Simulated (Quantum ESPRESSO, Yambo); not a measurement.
# AgBr (Fm-3m): Bethe-Salpeter spectra with Yambo, part 3 of 3

Aim: the absorption spectrum of AgBr (Fm-3m) with electron-hole interaction, and what each part of the kernel does.

Quantum ESPRESSO 7.5 and Yambo 5.3.0; PBE and many-body steps on it, plane waves. Known limits of the many-body steps: not at the basis limit; d shell near the gap, gap tends to lie low; no spin-orbit coupling; coarse k mesh; bindings not settled in the k mesh.

So far. Step 10 (Finite momentum (q 3)): The lowest state lies at 2.212 eV.

The database entry behind the starting cell differs from later determinations by our own check (about 0.6 % short of the room-temperature cell), so it need not match the best structure at ambient conditions.

### 12. Bands beyond the database

Level of this step: Bethe-Salpeter equation on PBE with a scissors shift, plane waves, norm-conserving pseudopotentials (Yambo).

bse10.in reads:

```
optics
bss
bse
em1s
dipoles
rim_cut
RandQpts= 1000000
RandGvec= 1 RL
Chimod= "HARTREE"
BSKmod= "SEX"
BSEmod= "resonant"
BSSmod= "d"
BSENGexx= 30 Ry
BSENGBlk= 6 Ry
% BSEQptR
 1 | 1 |
%
% BSEBands
 18 | 235 |
%
% BEnRange
 0 | 8 | eV
%
% BDmRange
 0.1 | 0.1 | eV
%
BEnSteps= 161
% BLongDir
 1 | 0 | 0 |
%
% BndsRnXs
 1 | 109 |
%
NGsBlkXs= 6 Ry
% LongDrXs
 1 | 1 | 1 |
%
% KfnQP_E
 1.91 | 1.0 | 1.0 |
%
WRbsWF
```

Launch:

```
$ OMP_NUM_THREADS=1 mpirun -n 4 yambo -F bse10.in -J bse10,bse3_W -C bse10 > bse10.log
```

What it wrote:

```text
 Yambo, version 5.3.0

 [02] CORE Variables Setup
 =========================

  [... cell, symmetries and grids as in the set-up ...]

  [02.05] Energies & Occupations
  ==============================

  [X] === General ===
  [X] Electronic Temperature                        :  0.000000  0.000000 [eV K]
  [X] Bosonic    Temperature                        :  0.000000  0.000000 [eV K]
  [X] Finite Temperature mode                       : no
  [X] El. density                                   :  0.76131E+24 [cm-3]
  [X] Fermi Level                                   :  9.717580 [eV]

  [X] === Gaps and Widths ===
  [X] Conduction Band Min                           :  0.672400 [eV]
  [X] Valence Band Max                              :  0.000000 [eV]
  [X] Filled Bands                                  :  18
  [X] Empty Bands                                   :   19  215
  [X] Direct Gap                                    :  2.604421 [eV]
  [X] Direct Gap localized at k                     :  1
  [X] Indirect Gap                                  :  0.672400 [eV]
  [X] Indirect Gap between kpts                     :  3  1
  [X] Last valence band width                       :  2.284116 [eV]
  [X] 1st conduction band width                     :  4.310293 [eV]

 [03] Transferred momenta grid and indexing
 ==========================================

 IBZ Q-points                                      :   8
 BZ  Q-points                                      :   64

 K/Q-points units:
 rlu = crystal or reduced units; cc = cartesian coordinates; iku = interal k-units

 Q [1]          [rlu]:  0.000000  0.000000  0.000000
 Q [2]          [rlu]:  0.11377E-17  0.11377E-17  0.25000
 Q [3]          [rlu]: -0.22755E-17 -0.22755E-17 -0.50000
[...]
[K+QP] Indirect Gap between kpts                  :  3  1
  [K+QP] Last valence band width                    :  2.284116 [eV]
  [K+QP] 1st conduction band width                  :  6.220293 [eV]

  [coarse-grid] Minimum Bare Gap        [ev]:  0.672400
  [coarse-grid] Minimum Gap Correction  [ev]:  1.910000

  Eqp @ K [1]
  -90.14462 -60.67651 -60.67651 -60.67605 -60.67605 -60.67605 -53.66629 -53.66629
  -53.66629 -15.08413  -2.79598  -2.79598  -2.79598  -2.79495  -2.79495  -1.93202
   -1.93202  -1.93202   2.58240  11.83860  11.83860  11.83860  13.09041  13.71938
[...]
Eqp @ K [2]
[...]
Eqp @ K [3]
[...]
Eqp @ K [4]
[...]
Eqp @ K [5]
[...]
[... 2 further k-points ...]
  Eqp @ K [8]
[...]
16.83070  17.80121  20.97956  20.97956  21.03740  21.88266  23.92928  23.92928
   24.35712  25.12589  28.06483  29.67732  29.67732  29.70383  30.88389  30.88389

 [06] Dipoles
 ============

  [06.01] Setup: observables and procedures
  =========================================

  [WARNING] [r,Vnl^pseudo] included in position and velocity dipoles.

  [WARNING] In case H contains other non local terms, these are neglected

 [07] Static Dielectric Matrix
 =============================

 [08] Bethe Salpeter Equation driver
 ===================================

  [08.01] Bethe Salpeter Equation @q1
  ===================================

   [08.01.01] Transition pre-analysis @q1
   ======================================

   [08.01.02] Transition Groups build-up @q1
   =========================================

   [BSK] Transition groups (total):  16
   [BSK] Size (resonant):  12838
   [BSK]         (total):  12838
   [BSK] N. of matrices :  1

   [08.01.03] Loading Dipoles @q1
   ==============================

   [RD./bse3_W//ndb.dipoles]-------------------------------------------------------
    Brillouin Zone Q/K grids (IBZ/BZ)                :    8   64    8   64

[ERROR] STOP signal received while in[08.01.03] Loading Dipoles @q1
[ERROR] [DIP] Header not correct or missing while reading dipoles
```

The run stopped with an error.

The program's words: [ERROR] STOP signal received while in[08.01.03] Loading Dipoles @q1 [ERROR] [DIP] Header not correct or missing while reading dipoles

The fault put into this input: bands beyond the database.

### 13. Empty states on the mesh, 6×6×6 mesh, 67 bands

This step: Quantum ESPRESSO 7.5; DFT, PBE, plane waves, norm-conserving pseudopotentials.

pw.in reads:

```
&control
  calculation = 'nscf'
  prefix = 'x'
  outdir = 'o'
  pseudo_dir = 'pseudo'
/
&system
  ibrav = 0
  nat = 2
  ntyp = 2
  ecutwfc = 76.0
  nbnd = 67
  force_symmorphic = .true.
/
&electrons
  conv_thr = 1e-9
  electron_maxstep = 80
  diago_full_acc = .true.
  diago_thr_init = 5e-6
/
ATOMIC_SPECIES
  Ag 107.87 Ag.upf
  Br 79.904 Br.upf
CELL_PARAMETERS angstrom
  -0.0000000000 2.8701500000 2.8701500000
  2.8701500000 0.0000000000 2.8701500000
  2.8701500000 2.8701500000 0.0000000000
ATOMIC_POSITIONS crystal
  Ag 0.0000000000 0.0000000000 0.0000000000
  Br 0.5000000000 0.5000000000 0.5000000000
K_POINTS automatic
  6 6 6 0 0 0
```

Launch:

```
$ OMP_NUM_THREADS=1 mpirun -n 4 pw.x -nk 4 -in pw.in > pw.out
```

What it wrote:

```text
[banner, memory and clock lines left out]
Program PWSCF v.7.5 starts

     Atomic positions and unit cell read from directory:
     o/x.save/

     Message from routine setup:
     using ibrav=0 with symmetry is DISCOURAGED, use correct ibrav instead

     G-vector sticks info

     bravais-lattice index     =            0
     lattice parameter (alat)  =       7.6704  a.u.
     unit-cell volume          =     319.1100 (a.u.)^3
     number of atoms/cell      =            2
     number of atomic types    =            2
     number of electrons       =        36.00
[...]
56.8132  58.4898  58.6444

          k = 0.1179 0.1179-0.1179 (  3593 PWs)   bands (ev):

[...]
59.0912  59.0913  61.3715

          k = 0.2357 0.2357-0.2357 (  3561 PWs)   bands (ev):

[...]
49.4597  49.5643  49.5643  50.4839  50.4839  51.1521  52.9587  53.6702
    53.6702  58.3127  58.3127  58.4312  60.0783  60.0783  61.0283  61.0283
    61.1661  61.2351  63.2549

          k =-0.3536-0.3536 0.3536 (  3582 PWs)   bands (ev):

     [... further k-points ...]

     highest occupied, lowest unoccupied level (ev):     9.7176   10.3900

     XML data file, pseudopotentials, collected wavefunctions
```

It took 8 s on 4 MPI ranks; peak memory 0.28 GiB; 32 s of CPU time.

This step gave:

| Item | Value |
| --- | --- |
| gap | 0.6724 eV |
| k of the valence top | 0, 0, -0.5 |
| k of the conduction bottom | 0, 0, 0 |
| least direct gap | 2.604 eV |
| k points computed | 16 |
| lowest point of the top converged band, above the valence top | 48.93 eV |

On this mesh the gap is 0.672 eV.

### 14. Conversion and set-up

This step: Yambo 5.3.0; conversion and set-up on PBE, plane waves, norm-conserving pseudopotentials.

Launch:

```
$ (cd o/x.save; p2y > p2y.log; mv SAVE ../..); yambo > setup.log
```

What it wrote:

```text
 Yambo, version 5.3.0

 [02] CORE Variables Setup
 =========================

  [02.01] Unit cells
  ==================

  Cell kind             :  FCC
  Atoms in the cell     :  Ag  Br
  number of Ag atoms    :  1
  number of Br atoms    :  1

  List of atomic masses
  Mass of Ag    :  107.8700
  Mass of Br    :  79.90400

  List of atomic coordinates    : [cc]
  Ag1       :  0.000000  0.000000  0.000000  order 1
  Br1       :  5.423797  5.423797  5.423797  order 2

  Alat factors          :  5.423797  5.423797  5.423797 [a.u.]
  Direct lattice volume :  319.1100 [a.u.]
[...]
Q [ 1]         [rlu]:  0.000000  0.000000  0.000000
 Q [ 2]         [rlu]: -0.43032E-17 -0.43032E-17  0.16667
 Q [ 3]         [rlu]: -0.86065E-17 -0.86065E-17  0.33333
[...]
Q [ 8]         [rlu]:  0.45643E-16  0.16667     -0.33333
 Q [ 9]         [rlu]:  0.86065E-17  0.16667     -0.16667
 Q [10]         [rlu]: -0.14679E-17  0.33333      0.33333
     [... 4 further rows ...]
 Q [15]         [rlu]:  0.166667  0.333333 -0.333333
 Q [16]         [rlu]:  0.166667 -0.500000 -0.333333

  [03.01] X indexes
  =================

   [03.01.01] Sigma indexes
   ========================

 [06] Game Over & Game summary
```

### 15. k mesh (6×6×6)

This step: Bethe-Salpeter equation on PBE with a scissors shift, plane waves, norm-conserving pseudopotentials.

bse12.in, as its differences from bse10.in of step 12:

```diff
@@ -13,3 +13,3 @@
 BSENGexx= 30 Ry
-BSENGBlk= 6 Ry
+BSENGBlk= 4 Ry
 % BSEQptR
@@ -18,3 +18,3 @@
 % BSEBands
- 18 | 235 |
+ 16 | 23 |
 %
@@ -31,5 +31,5 @@
 % BndsRnXs
- 1 | 109 |
+ 1 | 67 |
 %
-NGsBlkXs= 6 Ry
+NGsBlkXs= 4 Ry
 % LongDrXs
```

Launch:

```
$ OMP_NUM_THREADS=1 mpirun -n 4 yambo -F bse12.in -J bse12 -C bse12 > bse12.log
```

What it wrote:

```text
 Yambo, version 5.3.0

 [02] CORE Variables Setup
 =========================

  [... cell, symmetries and grids as in the set-up ...]

  [02.05] Energies & Occupations
  ==============================

  [X] === General ===
  [X] Electronic Temperature                        :  0.000000  0.000000 [eV K]
  [X] Bosonic    Temperature                        :  0.000000  0.000000 [eV K]
  [X] Finite Temperature mode                       : no
  [X] El. density                                   :  0.76131E+24 [cm-3]
[...]
[08.01.04] Independent Particles properties @q1
   ===============================================

   ==========================================================

   [BSE] Exchange components :   941
   [BSE] Correlation components :    59   331

    [08.01.05.01] Screened interaction header I/O
    =============================================

    [08.01.05.02] Main kernel loop
    ==============================

    [08.01.05.03] Wave-Function Phases
    ==================================

    [BSE] WF phases found       :  66.86198 [o/o]

   [08.01.06] BSE solver(s) @q1
   ============================

   [08.01.07] Diago Solver @q1
   ===========================

 [11] Game Over & Game summary
```

Numbers from this step:

| Item | Value |
| --- | --- |
| transitions in the window | 3240 |
| direct gap of the transition levels | 4.514 eV |
| lowest state | 4.236 eV |
| first strong exciton (over a fiftieth of the strongest listed) | 4.236 eV |
| binding of the lowest state below the direct gap | 0.2781 eV |
| Coulomb term of one mesh cell | 0.3123 eV |

The binding is 0.89 times the screened Coulomb term of one mesh cell (0.31 eV), so it is not shown settled.

The lowest state lies at 4.236 eV, 0.278 eV under the direct gap.

The ε₂ has structure finer than the step of the table below, so its rows give means over 0.25 eV, whole bins alone (the curve runs from 0 to 8 eV). Peaks (eV: height): BSE 4.250: 4.84, 4.800: 12.7, 5.300: 15.2, 5.800: 17.0; no electron-hole interaction 5.100: 6.76, 5.650: 8.58, 6.700: 13.1, 7.700: 4.24.

Field along x; broadening 0.1 eV; transition window only. Limits: finite bands, cutoff and mesh; d shell near the gap, gap tends to lie low; no spin-orbit coupling; exciton not shown settled in the k mesh. ε₂ against photon energy; means over each step:

| photon energy (eV) | BSE | no electron-hole interaction |
| --- | --- | --- |
| 0.25 | 0.0300 | 0.0228 |
| 0.50 | 0.0330 | 0.0248 |
| 0.75 | 0.0365 | 0.0270 |
| 1.00 | 0.0406 | 0.0296 |
| 1.25 | 0.0455 | 0.0326 |
| 1.50 | 0.0514 | 0.0361 |
| 1.75 | 0.0586 | 0.0403 |
| 2.00 | 0.0676 | 0.0453 |
| 2.25 | 0.0791 | 0.0514 |
| 2.50 | 0.0941 | 0.0590 |
| 2.75 | 0.115 | 0.0687 |
| 3.00 | 0.144 | 0.0815 |
| 3.25 | 0.189 | 0.0990 |
| 3.50 | 0.268 | 0.125 |
| 3.75 | 0.444 | 0.167 |
| 4.00 | 1.21 | 0.253 |
| 4.25 | 3.66 | 0.572 |
| 4.50 | 2.55 | 1.90 |
| 4.75 | 8.82 | 1.19 |
| 5.00 | 5.10 | 3.65 |
| 5.25 | 10.7 | 3.95 |
| 5.50 | 7.99 | 4.18 |
| 5.75 | 13.7 | 7.49 |
| 6.00 | 10.1 | 6.65 |
| 6.25 | 8.27 | 10.3 |
| 6.50 | 5.13 | 10.5 |
| 6.75 | 2.83 | 10.8 |
| 7.00 | 2.66 | 5.72 |
| 7.25 | 2.51 | 3.46 |
| 7.50 | 2.41 | 2.42 |
| 7.75 | 1.71 | 3.52 |

The window of bands is narrower than in the first exciton run, so this row is not like for like with it.

The program warns that the window of bands cuts a degenerate level, which breaks the symmetry of states and spectrum.

### 16. The runs together

| run | mesh | transitions | broadening (eV) | direct gap (eV) | lowest state (eV) | binding (eV) | mesh cell's term (eV) | tallest peak (eV) | height |
| --- | --- | --- | --- | --- | --- | --- | --- | --- | --- |
| excitons | 4×4×4 | 2560 | 0.1 | 4.514 | 4.146 | 0.369 | 0.419 | 5.10 | 32.0 |
| levels from G0W0 | 4×4×4 | 2560 | 0.1 | 4.515 | 4.106 | 0.409 | 0.419 | 5.65 | 33.4 |
| triplet (no exchange term) | 4×4×4 | 2560 | 0.1 | 4.514 | 4.126 | 0.389 | 0.419 | - | - |
| beyond Tamm-Dancoff | 4×4×4 | 2048 | 0.1 | 4.514 | 4.145 | 0.369 | 0.419 | 5.10 | 31.4 |
| finite momentum (q 2) | 4×4×4 | 960 | 0.1 | - | 2.982 | - | - | 6.45 | 10.4 |
| finite momentum (q 3) | 4×4×4 | 960 | 0.1 | - | 2.212 | - | - | 7.15 | 1.81 |
| RPA with local fields (no direct term) | 4×4×4 | 2560 | 0.1 | 4.514 | - | - | - | 6.40 | 21.4 |
| k mesh (6×6×6) | 6×6×6 | 3240 | 0.1 | 4.514 | 4.236 | 0.278 | 0.312 | 5.80 | 17.0 |

### 17. Summary of results

```json
{"excitons": "lowest state 4.146 eV (not settled in the k mesh)", "levels from G0W0": "lowest state 4.106 eV (not settled in the k mesh)", "triplet (no exchange term)": "lowest state 4.126 eV (not settled in the k mesh)", "beyond Tamm-Dancoff": "lowest state 4.145 eV (not settled in the k mesh)", "finite momentum (q 2)": "lowest state 2.982 eV (not settled in the k mesh)", "finite momentum (q 3)": "lowest state 2.212 eV (not settled in the k mesh)", "RPA with local fields (no direct term)": "tallest peak 6.4 eV", "k mesh (6×6×6)": "lowest state 4.236 eV (not settled in the k mesh)"}
```

On the 4×4×4 mesh the lowest exciton lies at 4.146 eV, 0.369 eV below the direct gap; one cell of the mesh carries a screened Coulomb term of 0.42 eV, so this binding is not shown settled. Levels from G0W0, against «excitons (4×4×4)»: the lowest state moves by −0.040 eV (keys changed: BEnRange, KfnQP_E and BEnSteps). Triplet (no exchange term), against «excitons (4×4×4)»: the lowest state moves by −0.020 eV (keys changed: BSENGexx, BEnRange and BEnSteps). Triplets are dark. Beyond Tamm-Dancoff, against «excitons (4×4×4)»: the lowest state stays within 0.01 eV (keys changed: BSEBands, BSEmod, BEnRange, BEnSteps and the band window). Finite momentum (q 2), against «excitons (4×4×4)»: the lowest state moves by −1.164 eV (keys changed: BSEBands, BSEQptR, BEnRange, BEnSteps and the band window). Finite momentum (q 3), against «excitons (4×4×4)»: the lowest state moves by −1.933 eV (keys changed: BSEBands, BSEQptR, BEnRange, BEnSteps and the band window). RPA with local fields (no direct term), against «excitons (4×4×4)»: the tallest peak goes from 5.10 eV to 6.40 eV (keys changed: BSKmod, BSSmod and BSHayTrs). k mesh (6×6×6), against «excitons (4×4×4)»: the lowest state moves by +0.091 eV (keys changed: BndsRnXs, NGsBlkXs, BSEBands, BSENGBlk, BEnRange, BEnSteps, the mesh and the band window). A rigid shift treats all transitions alike. In the G0W0 table the openings from the upper filled bands to the empty bands at the same k run from +0.76 to +2.50 eV (median +1.41), where the shift is +1.91 eV, so peaks stand off by such differences. Lines within a few meV of each other can be one level split by numerical noise, or distinct levels. Screening is static and electronic alone, and only transitions inside the band window count. The 4×4×4 mesh is coarse for this cell, which bears on the long-range parts of exchange and screening. A d shell, filled or nearly so, lies near the gap. One-shot GW converges very slowly in bands there, not always from below, and on a semilocal start the gap tends to come out low; starts rich in exact exchange can overshoot instead. The many-body steps are scalar-relativistic: spin-orbit coupling is not in them.

[Paths, hosts, dates, memory and timing lines, banners, echoed tables and standing remarks are left out of the program output.]

[Logs are printed without paths, hosts, clocks, repeated set-up lines and the standing remarks that a program may print on its own settings, such as how far it seeks lower states.]

[Runs of the session that timed out or met a known fault of the program may be left out.]

[Hosts, paths, dates, database ids (printed as entryN), source tags and the programs' standing remarks are cut or masked in the printed files.]
